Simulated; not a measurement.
# From PBEsol to G0W0: Te2Mo (layers cut from the bulk crystal)

Aim: the quasiparticle gap of Te2Mo (layers cut from the bulk crystal), starting from PBEsol.

Program: an electronic-structure code. Level of theory: PBEsol, then G0W0 on it, plane waves, PAW. Results are calculated unless marked as measured.

## 1. Starting point

The cell holds 12 atoms: 8 Te and 4 Mo. Cell: a = 3.518 Å, b = 3.518 Å, c = 76.300 Å, α = 90.0°, β = 90.0°, γ = 120.0°. It derives from Te2Mo. Regions: layer 1, 3 atoms (2 Te and 1 Mo); layer 2, 3 atoms (2 Te and 1 Mo); layer 3, 3 atoms (2 Te and 1 Mo); layer 4, 3 atoms (2 Te and 1 Mo). Vacuum lies along c.

The start is a generated structure, not a measured one. At the settings of the band run the largest force is still 0.12 eV/Å. Spin-orbit coupling is left out unless a step names it. The default PAW set here is soft_2. Its files were made with PBE. The Coulomb interaction is cut off across the vacuum.

## 2. Relaxation

Gaps follow bond lengths, so the structure is brought to rest first.

This step: DFT, PBEsol-D3(BJ), plane waves, PAW.

Input file input.yaml:

```yaml
crystal:
  lattice:
    - [3.5182, 0.0, 0.0]
    - [-1.7591, 3.0468505756, 0.0]
    - [0.0, 0.0, 76.3]
  atoms:
    - { symbol: Te, position: [0.33333333, 0.66666667, 0.3390197346] }
    - { symbol: Mo, position: [0.66666667, 0.33333333, 0.3626448252] }
    - { symbol: Te, position: [0.33333333, 0.66666667, 0.3862699159] }
    - { symbol: Te, position: [0.66666667, 0.33333333, 0.4305898535] }
    - { symbol: Mo, position: [0.33333333, 0.66666667, 0.4542149441] }
    - { symbol: Te, position: [0.66666667, 0.33333333, 0.4778400348] }
    - { symbol: Te, position: [0.33333333, 0.66666667, 0.5221599652] }
    - { symbol: Mo, position: [0.66666667, 0.33333333, 0.5457850559] }
    - { symbol: Te, position: [0.33333333, 0.66666667, 0.5694101465] }
    - { symbol: Te, position: [0.66666667, 0.33333333, 0.6137300841] }
    - { symbol: Mo, position: [0.33333333, 0.66666667, 0.6373551748] }
    - { symbol: Te, position: [0.66666667, 0.33333333, 0.6609802654] }
  periodic: [true, true, false]
kpoints:
  mp_grid: { grid: [9, 9, 1] }
hamiltonian:
  xc: pbesol
  dispersion: d3bj
scf:
  occupations: { method: fermi_dirac, width: 0.02 }
relax:
  f_tol: 0.01
  max_steps: 100
  cell: {}
```

On the command line:

```sh
$ dft run input.yaml --threads 32 --pin off --max-ram 129024MiB --backend cuda --events-out ev --progress --plain --runs-dir out --devices 1 --max-vram 157GiB  # rebuilt from the run's record
```

Numbers of over 12 decimals in the logs are rounded to 6 here.

The log of the run:

```text
The last accepted step is kept in <dir> (removed where the run ends without a failure and the disk answers)
GPUs: using 1 of 1 available (devices: 1).
Engine: dft, aarch64-unknown-linux-gnu
Pseudopotentials: kind: paw
Pseudopotential: Te, paw, valence charge 16, recommended cutoff 420 eV (normal), Te.paw
Pseudopotential: Mo, paw, valence charge 14, recommended cutoff 420 eV (normal), Mo.paw
Functional definition: PBEsol
  exchange = pbesol_x
  correlation = pbesol_c
[...]
Crystal: 12 atoms, lattice volume = 817.892 Å³
Basis set: ecut = 420 eV, 15885 PW (Γ), exchange–correlation on 48×48×1024 points (8 copies of the dense FFT grid, shifted against one another)
Bands: 111, of which v1, the nominal top of the filled ones, is band 92 counted from 1 (91 counted from 0)
Symmetry: 12 space group operations
Space group: P-3m1 (ITA 164), of the structure as read, at distance tolerance 9.4e-5 Å
k-points: 12 of 81
Non-local potential: Te, projectors of the file, l = 0: 2, l = 1: 2, l = 2: 2, l = 3: 2
Non-local potential: Mo, projectors of the file, l = 0: 3, l = 1: 2, l = 2: 2, l = 3: 1
PAW form: soft (Blöchl's): semilocal exchange-correlation on the pseudo side does not see the compensation charge
PAW frozen core: Te, regenerated for the run's functional, and the local potential with it (the file was generated under x = pbe(κ = 0.804, μ = 0.219515), c = pbe(β = 0.066725))
PAW frozen core: Mo, regenerated for the run's functional, and the local potential with it (the file was generated under x = pbe(κ = 0.804, μ = 0.219515), c = pbe(β = 0.066725))
PAW one-centre angular grid: Te, 590 points (default); XC on 64 Gauss nodes
PAW one-centre angular grid: Mo, 590 points (default); XC on 64 Gauss nodes
Initial density: superposition of atomic densities (neutral atoms: chi_scale 0, normalization atom), corrected by the library's trained network
Initial wavefunctions: pseudopotential atomic-orbital guess
[...]
Functional: x = pbesol(κ = 0.804, μ = 0.123457), c = pbesol(β = 0.046)
SCF iter   1: F=—  HF=-74810.970491 eV  |F-HF|=—  |Δ(HF+E_count)|=         —  Δρ=3.33e-3  dr2=1.37e-1  ethr=1.77e-3  ⟨swp⟩=12.2  Hψ=7949  notcnv=0  defer=12
preconditioner: auto → Resta (q_TF=auto, 2.128 Å⁻¹)  ε∞=3.3  [insulator: Δε(μ)=0.829 eV  Ē_g=7.252 eV  σ=0.020 eV  W_gap=1.00  n_scr=128 (ndim 8)  ℏωp=11.0 eV  f_vac=0.628  D(μ)=0.00/eV (n_scr^D=0)  ε∞_Penn≈3.3  vacuum switching on, ρ_ref=3.8e-3 e/Å³]
SCF iter   2: F=—  HF=-74810.976274 eV  |F-HF|=—  |Δ(HF+E_count)|=   5.78e-3  Δρ=2.12e-3  dr2=1.87e-1  ethr=7.47e-5  ⟨swp⟩=4.2  Hψ=2707  notcnv=0  defer=136
[...]
SCF iter  10: F=-74810.969496 eV  HF=-74810.969496 eV  |F-HF|=1.78e-8  |Δ(HF+E_count)|=   3.60e-7  Δρ=1.31e-6  dr2=3.67e-8  ethr=5.43e-11  ⟨swp⟩=6.7  Hψ=5308  notcnv=0
SCF 1 converged in 10 iterations: F = -74810.969496 eV  dr2 = 3.67e-8
  greatest PAW one-centre occupation: 0.999 electrons in one spin orbital (limit 2), on the Mo atom at site 7 (counted from 0), in its partial waves of l = 0
relax step   1: F+E_penalty+E_count = -74810.96949566 eV  Δ(F+E_penalty+E_count) = +0.000e0 eV  max|allowed force component| = 2.499e-1 eV/Å  Δτ_max = 0.0000 Å  P = -12.568 N/m  Ω = 817.892 Å³  fix = [c, alpha, beta]  reactions: c -0.000 N/m  (10 SCF iters, dr2 threshold 1.00e-7 eV, accepted)
[...]
Crystal: 12 atoms, lattice volume = 741.041 Å³
Basis set: ecut = 420 eV, 14655 PW (Γ), exchange–correlation on 48×48×1024 points (8 copies of the dense FFT grid, shifted against one another)
[...]
iter 1 solved again at ethr=3.12e-4 eV; its pass at ethr=3.10e-3 eV (dr2=5.73e-1 eV) is discarded
SCF iter   1: F=—  HF=-74811.166837 eV  |F-HF|=—  |Δ(HF+E_count)|=         —  Δρ=6.34e-3  dr2=5.77e-1  ethr=3.12e-4  ⟨swp⟩=5.1  Hψ=8651  notcnv=0  defer=4
preconditioner: auto → Resta (q_TF=auto, 2.163 Å⁻¹)  ε∞=3.3  [insulator: Δε(μ)=0.521 eV  Ē_g=7.662 eV  σ=0.020 eV  W_gap=1.00  n_scr=52 (ndim 8)  ℏωp=11.6 eV  f_vac=0.630  D(μ)=0.00/eV (n_scr^D=0)  ε∞_Penn≈3.3  vacuum switching on, ρ_ref=4.3e-3 e/Å³]
SCF iter   2: F=—  HF=-74811.101035 eV  |F-HF|=—  |Δ(HF+E_count)|=   6.58e-2  Δρ=4.37e-3  dr2=3.45e-1  ethr=3.12e-4  ⟨swp⟩=5.4  Hψ=2502  notcnv=0  defer=10
[...]
SCF 2 converged in 9 iterations: F = -74811.060744 eV  dr2 = 1.18e-6
[...]
SCF 3 converged in 11 iterations: F = -74811.280690 eV  dr2 = 2.89e-7
[...]
SCF 4 converged in 9 iterations: F = -74811.302773 eV  dr2 = 8.86e-7
[...]
SCF 5 converged in 10 iterations: F = -74811.304146 eV  dr2 = 1.51e-8
[...]
SCF 6 converged in 16 iterations: F = -74811.304260 eV  dr2 = 2.42e-12
[...]
SCF 7 converged in 9 iterations: F = -74811.304353 eV  dr2 = 7.97e-10
[...]
SCF iter   8: F=—  HF=-74811.301640 eV  |F-HF|=—  |Δ(HF+E_count)|=   1.22e-9  Δρ=4.07e-8  dr2=3.61e-11  ethr=1.00e-12  ⟨swp⟩=1.2  Hψ=1414  notcnv=0
SCF iter   9: F=-74811.301640 eV  HF=-74811.301640 eV  |F-HF|=2.10e-9  |Δ(HF+E_count)|=   2.71e-9  Δρ=1.97e-8  dr2=8.24e-12  ethr=1.00e-12  ⟨swp⟩=16.8  Hψ=9041  notcnv=0
SCF 8 converged in 9 iterations: F = -74811.301640 eV  dr2 = 8.24e-12
relax step   8: F+E_penalty+E_count = -74811.30163986 eV  Δ(F+E_penalty+E_count) = +2.713e-3 eV  max|allowed force component| = 2.739e-3 eV/Å  Δτ_max = 0.0000 Å  P = +0.002 N/m  Ω = 780.336 Å³  fix = [c, alpha, beta]  reactions: c +0.000 N/m  stress off target by 1.92e-3 N/m on what of the cell is left free  SCF on the basis re-selected at this cell (its energy is not comparable with the rows above)  (9 SCF iters)
basis re-selected at this cell: Δ(F+E_penalty+E_count) = +2.713e-3 eV, ΔP = +0.001 N/m vs the last step (what re-selecting the basis moved, of the pressure what is left beyond the Pulay correction that the steps carried, after the strain that the cell walked since its last selection, with what the two solves' SCF thresholds leave and, on support functions, any second-order correction that the steps lacked; it is no m [...]
SCF converged after 9 iterations
Free energy (F): -74811.301640 eV
Harris-Foulkes:  -74811.301640 eV  (|F-HF|=2.10e-9)
Internal energy: -74811.301640 eV  (E = F + TS)
E sigma→0 (E₀):  -74811.301640 eV
Entropy (-TS):   -0.000000 eV (-0.000 meV/atom)
Fermi energy:    -4.277312 eV
--- Per-component energies (eV) ---
  E_band       = -5453.781979
  E_kinetic    = 3233.763954
  E_local      = -3092014.438060  (includes V_loc(G=0)·N_el)
  E_nonlocal   = -1877.743954
  E_hartree    = 1545297.051506
  E_xc         = -1726.667200
  E_vxc        = -1760.694422  (∫ρ·V_xc dr)
  E_paw        = -49257.793572  (= ΣΔE_a)
  E_vpaw       = -3628.772338  (= ΣTr[D̂ρ^β])
  E_aug_tail   = -0.001283  (compensation charges beyond the density's cutoff)
  E_ewald      = 1521536.844647
  E_disp       = -6.153395  (pairwise vdW)
  E_core_change = 3.835719  (= ΣΔE_core)
  E_smearing   = -0.000000  (= −TS)
  E_closure    = 0.000000  (closes the sum)
  Σ components = -74811.301640   (vs F -74811.301640, Δ=0.00e0)
--- Forces (eV/Å), atoms counted from 1 ---
  atom   1  Te    -0.00000000     0.00000000     0.00000960
  atom   2  Mo     0.00000000    -0.00000000     0.00116025
  atom   3  Te    -0.00000000     0.00000000     0.00060540
  atom   4  Te     0.00000000    -0.00000000    -0.00040324
  atom   5  Mo    -0.00000000     0.00000000    -0.00273939
  atom   6  Te    -0.00000000    -0.00000000    -0.00211501
  atom   7  Te     0.00000000     0.00000000     0.00211501
  atom   8  Mo     0.00000000    -0.00000000     0.00273939
  atom   9  Te    -0.00000000     0.00000000     0.00040324
  atom  10  Te     0.00000000    -0.00000000    -0.00060540
  atom  11  Mo    -0.00000000     0.00000000    -0.00116025
  atom  12  Te     0.00000000    -0.00000000    -0.00000960
  max |Σ_I F_I| component: 4.63e-18 eV/Å
--- 2D stress c σ (N/m, compression-positive) ---
        0.001920       0.000000       0.000000
        0.000000       0.001920       0.000000
        0.000000       0.000000       0.000000
  P = ½ c Tr σ = 0.0019 N/m
--- Band table (eV; the first three rows and the last of 12) ---
[... rows of the band table ...]
  the weakly bound empty levels are not read free of the cell's end (no_gap_told)
--- Relaxed structure (7 steps of the walk, 7 accepted, 1 SCFs on fresh bases) ---
  F+E_penalty+E_count = -74811.30163986 eV   max|allowed force component| = 2.739e-3 eV/Å   (the final SCF, on the basis selected at the relaxed cell)
  cell:  # Å, volume = 780.3363 Å³
    - [3.436476, 0.0, 0]
    - [-1.718238, 2.976075, 0]
    - [0, 0, 76.3]
  atoms:
    - { symbol: Te, position: [0.333333, 0.666667, 0.345130] }
    - { symbol: Mo, position: [0.666667, 0.333333, 0.368919] }
    - { symbol: Te, position: [0.333333, 0.666667, 0.392761] }
    - { symbol: Te, position: [0.666667, 0.333333, 0.432557] }
    - { symbol: Mo, position: [0.333333, 0.666667, 0.456341] }
    - { symbol: Te, position: [0.666667, 0.333333, 0.480127] }
    - { symbol: Te, position: [0.333333, 0.666667, 0.519873] }
    - { symbol: Mo, position: [0.666667, 0.333333, 0.543659] }
    - { symbol: Te, position: [0.333333, 0.666667, 0.567443] }
    - { symbol: Te, position: [0.666667, 0.333333, 0.607239] }
    - { symbol: Mo, position: [0.333333, 0.666667, 0.631081] }
    - { symbol: Te, position: [0.666667, 0.333333, 0.654870] }
```

The job ended after 5.3 s (1 × NVIDIA GB200 with 32 threads of Arm Neoverse V2, shared host; peak memory 1.3 GiB; 37 s of CPU time).

The steps of the relaxation:

```
step  energy less that of the first step (eV)  largest force component (eV/Å)  volume (Å³)
   1                                   0.0000                          0.2499       817.89
   2                                  -0.0912                          0.2062       741.04
   3                                  -0.3112                          0.1266       779.95
   4                                  -0.3333                          0.0223       779.41
   5                                  -0.3346                          0.0060       780.05
   6                                  -0.3348                          0.0107       780.29
   7                                  -0.3349                          0.0027       780.34
  8*                                  -0.3321                          0.0027       780.34
```

Relaxation steps marked * repeat the geometry before them on a plane-wave basis chosen anew for their cell, so energy and pressure can jump there.

Forces are held to the 12 operations that the run works with; a distortion that breaks them can't arise in this run.

```csv
cell as run,before,after,change
a (Å),3.518,3.436,-2.3 %
b (Å),3.518,3.436,-2.3 %
```

The atoms that moved most (Å, along periodic axes as changes of fractional coordinates times the final cell, across vacuum about the mean position):

```
atom     dx     dy      dz  length
Te10  0.000  0.000  -0.495   0.495
 Te3  0.000  0.000   0.495   0.495
 Mo2  0.000  0.000   0.479   0.479
Mo11  0.000  0.000  -0.479   0.479
Te12  0.000  0.000  -0.466   0.466
 Te1  0.000  0.000   0.466   0.466
 Te7  0.000  0.000  -0.175   0.175
 Te6  0.000  0.000   0.175   0.175
```

Final coordinates:

```cif
data_structure
_symmetry_space_group_name_H-M 'P 1'
_symmetry_Int_Tables_number 1
_cell_length_a 3.4365
_cell_length_b 3.4365
_cell_length_c 76.3000
_cell_angle_alpha 90.000
_cell_angle_beta 90.000
_cell_angle_gamma 120.000
_cell_volume 780.34
loop_
_atom_site_label
_atom_site_type_symbol
_atom_site_fract_x
_atom_site_fract_y
_atom_site_fract_z
_atom_site_occupancy
Te1 Te 0.33333 0.66667 0.34513 1
Mo2 Mo 0.66667 0.33333 0.36892 1
Te3 Te 0.33333 0.66667 0.39276 1
Te4 Te 0.66667 0.33333 0.43256 1
Mo5 Mo 0.33333 0.66667 0.45634 1
Te6 Te 0.66667 0.33333 0.48013 1
Te7 Te 0.33333 0.66667 0.51987 1
Mo8 Mo 0.66667 0.33333 0.54366 1
Te9 Te 0.33333 0.66667 0.56744 1
Te10 Te 0.66667 0.33333 0.60724 1
Mo11 Mo 0.33333 0.66667 0.63108 1
Te12 Te 0.66667 0.33333 0.65487 1
```

## 3. Bands along the symmetry lines

Levels along a band path, at the cheap level, show where the edges lie and whether the meshes to come will hold them.

This step: DFT, PBEsol, plane waves, PAW.

The cell differs from the one that the last finished run ended in (c 76.300 → 70.500 Å).

Input file input.yaml:

```yaml
crystal:
  lattice:
    - [3.4364759577, 0.0, 0.0]
    - [-1.7182379789, 2.9760754789, 0.0]
    - [0.0, 0.0, 70.5]
  atoms:
    - { symbol: Te, position: [0.3333333333, 0.6666666667, 0.3323886752] }
    - { symbol: Mo, position: [0.6666666667, 0.3333333333, 0.3581347587] }
    - { symbol: Te, position: [0.3333333333, 0.6666666667, 0.3839389242] }
    - { symbol: Te, position: [0.6666666667, 0.3333333333, 0.4270085572] }
    - { symbol: Mo, position: [0.3333333333, 0.6666666667, 0.4527494713] }
    - { symbol: Te, position: [0.6666666667, 0.3333333333, 0.4784922028] }
    - { symbol: Te, position: [0.3333333333, 0.6666666667, 0.5215077972] }
    - { symbol: Mo, position: [0.6666666667, 0.3333333333, 0.5472505287] }
    - { symbol: Te, position: [0.3333333333, 0.6666666667, 0.5729914428] }
    - { symbol: Te, position: [0.6666666667, 0.3333333333, 0.6160610758] }
    - { symbol: Mo, position: [0.3333333333, 0.6666666667, 0.6418652413] }
    - { symbol: Te, position: [0.6666666667, 0.3333333333, 0.6676113248] }
  periodic: [true, true, false]
kpoints:
  mp_grid: { grid: [6, 6, 1] }
  band_path:
    path:
      - [0, 0, 0]
      - [0.5, 0, 0]
      - [0.3333333333333, 0.3333333333333, 0]
      - [0, 0, 0]
    npoints: 6
hamiltonian:
  xc: pbesol
scf:
  occupations: { method: fermi_dirac, width: 0.02 }
  n_extra_bands: 8
output:
  eigenvalues: true
  forces: true
  stress: true
```

The log of the run:

```text
[...]
GPUs: using 1 of 1 available (devices: 1).
[...]
device memory: the entry about to start is reckoned to put 14.9 GiB on a device that reports 182.5 GiB free (of which the cap on the GPU budget leaves the run 157.0 GiB)
GPU FFT provider: cuFFT
GPU libraries: cuBLAS 13.8.1, cuFFT 12.4.0, cuSOLVER 12.3.2
GPU matrix products: emulated (plane waves: as basis.precision tells), large ones in fixed point in workspaces of 1.00 GiB
Crystal: 12 atoms, lattice volume = 721.018 Å³
Basis set: ecut = 420 eV, 13999 PW (Γ), exchange–correlation on 48×48×960 points (8 copies of the dense FFT grid, shifted against one another)
Bands: 100, of which v1, the nominal top of the filled ones, is band 92 counted from 1 (91 counted from 0)
Symmetry: 12 space group operations
[...]
k-points: 7 of 36
[...]
GPU buffer pool allocated for 276480 grid points (all kernels)
GPU transforms: local potential and band sums: pruned to the plane-wave sphere, on 24×24×480
[...]
SCF iter   1: F=—  HF=-74805.163005 eV  |F-HF|=—  |Δ(HF+E_count)|=         —  Δρ=3.88e-3  dr2=2.02e-1  ethr=1.77e-3  ⟨swp⟩=11.7  Hψ=4186  notcnv=0
[...]
SCF iter  12: F=-74805.150076 eV  HF=-74805.150076 eV  |F-HF|=2.57e-8  |Δ(HF+E_count)|=   1.27e-8  Δρ=9.03e-7  dr2=8.55e-9  ethr=5.43e-11  ⟨swp⟩=14.7  Hψ=3824  notcnv=0
SCF 1 converged in 12 iterations: F = -74805.150076 eV  dr2 = 8.55e-9
[...]
NSCF: frozen V_eff on 19 k-points
SCF converged after 12 iterations
Free energy (F): -74805.150076 eV
[...]
Internal energy: -74805.150076 eV  (E = F + TS)
E sigma→0 (E₀):  -74805.150076 eV
Entropy (-TS):   -0.000000 eV (-0.000 meV/atom)
Fermi energy:    -4.269786 eV
[...]
--- Forces (eV/Å), atoms counted from 1 ---
  atom   1  Te     0.00000000    -0.00000000    -0.11953292
  atom   2  Mo     0.00000000     0.00000000    -0.08569453
  atom   3  Te     0.00000000    -0.00000000    -0.04511108
  atom   4  Te     0.00000000     0.00000000     0.00769478
  atom   5  Mo     0.00000000    -0.00000000    -0.00492253
  atom   6  Te    -0.00000000     0.00000000    -0.01568583
  atom   7  Te     0.00000000    -0.00000000     0.01568583
  atom   8  Mo     0.00000000     0.00000000     0.00492253
  atom   9  Te     0.00000000    -0.00000000    -0.00769478
  atom  10  Te    -0.00000000     0.00000000     0.04511108
  atom  11  Mo    -0.00000000    -0.00000000     0.08569453
  atom  12  Te    -0.00000000     0.00000000     0.11953292
  max |Σ_I F_I| component: 4.16e-17 eV/Å
--- 2D stress c σ (N/m, compression-positive) ---
       10.043912       0.000000       0.000000
        0.000000      10.043912       0.000000
        0.000000       0.000000       0.000000
  P = ½ c Tr σ = 10.0439 N/m
--- Band table (eV; the first three rows and the last of 7) ---
[... rows of the band table ...]
```

The job ended after 2 s (1 × NVIDIA GB200 with 32 threads; peak memory 1.3 GiB; 7.1 s of CPU time).

This step gave:

```yaml
filled_bands: 92
gap: 0.5515 eV
valence_top_at: k = (0.083, 0.000, 0.000)
conduction_bottom_at: k = (0.222, 0.222, 0.000)
least_direct_gap: 0.9937 eV
cell_height: 70.5 Å
thickness_between_outer_atoms: 23.63 Å
ionisation_potential_top_face: 4.530 eV
electron_affinity_top_face: 3.978 eV
```

The gap is indirect, with the least direct gap 0.44 eV higher.

Electronic bands along the path, in eV, zero at the top of the highest nominally filled band:

```
  point  band 89  band 90  band 91  band 92  band 93  band 94  band 95  band 96
      Γ    -1.10    -0.06    -0.06    -0.05     2.90     2.90     2.93     2.93
halfway    -1.18    -1.17    -1.13    -1.05     1.09     1.21     1.40     1.58
      M    -0.73    -0.57    -0.39    -0.27     1.26     1.29     1.32     1.34
halfway    -0.77    -0.64    -0.50    -0.40     1.15     1.22     1.29     1.32
      K    -0.58    -0.49    -0.36    -0.23     0.76     0.98     0.98     0.99
halfway    -1.00    -0.90    -0.82    -0.77     0.59     0.78     1.03     1.32
      Γ    -1.10    -0.06    -0.06    -0.05     2.90     2.90     2.93     2.93
```

The electronic bands as a text plot (rows in eV):

```
    2.8 |++                                                    ++
    2.6 |  +++                                             ++++
    2.4 |  +++                                             ++++
    2.2 |
    2.0 |     ++++
    1.8 |     ++++                                     ++++
    1.6 |         +++                                  ++++
    1.4 |         ++++++++++++++++++           ++++++++++++
    1.2 |         ++++++++++++  ++++++     ++++
    1.0 |            +++            +++++++++++++++++++
    0.7 |                             +++++    ++++++++
    0.5 |                                      ++++++++
    0.3 |
    0.1 |
   -0.1 |*****                                             ******
   -0.3 |     ****      **********  *******                ****
   -0.5 |     ****      ***********************        ****
   -0.7 |     ****   *******************   ****************
   -0.9 |            ***                       ********
   -1.1 |************   ******                     **************
   -1.3 |            ***      **
   -1.5 |                                      ****
   -1.8 |                       **         ****
   -2.0 |                         *********
         Γ                   M           K                      Γ
```

(Part 1 of 2 ends here.)

[Paths, hosts, dates, memory and timing lines, banners, echoed tables and standing remarks are left out of the program output.]

[Logs are printed without paths, hosts, clocks, repeated set-up lines and the standing remarks that a program may print on its own settings, such as how far it seeks lower states.]

[Runs of the session that timed out or met a known fault of the program may be left out.]

[Cells called generated may have been cut or substituted from an entry of the Crystallography Open Database or the Materials Project.]

[Hosts, paths, dates, database ids (printed as entryN), source tags and the programs' standing remarks are cut or masked in the printed files.]
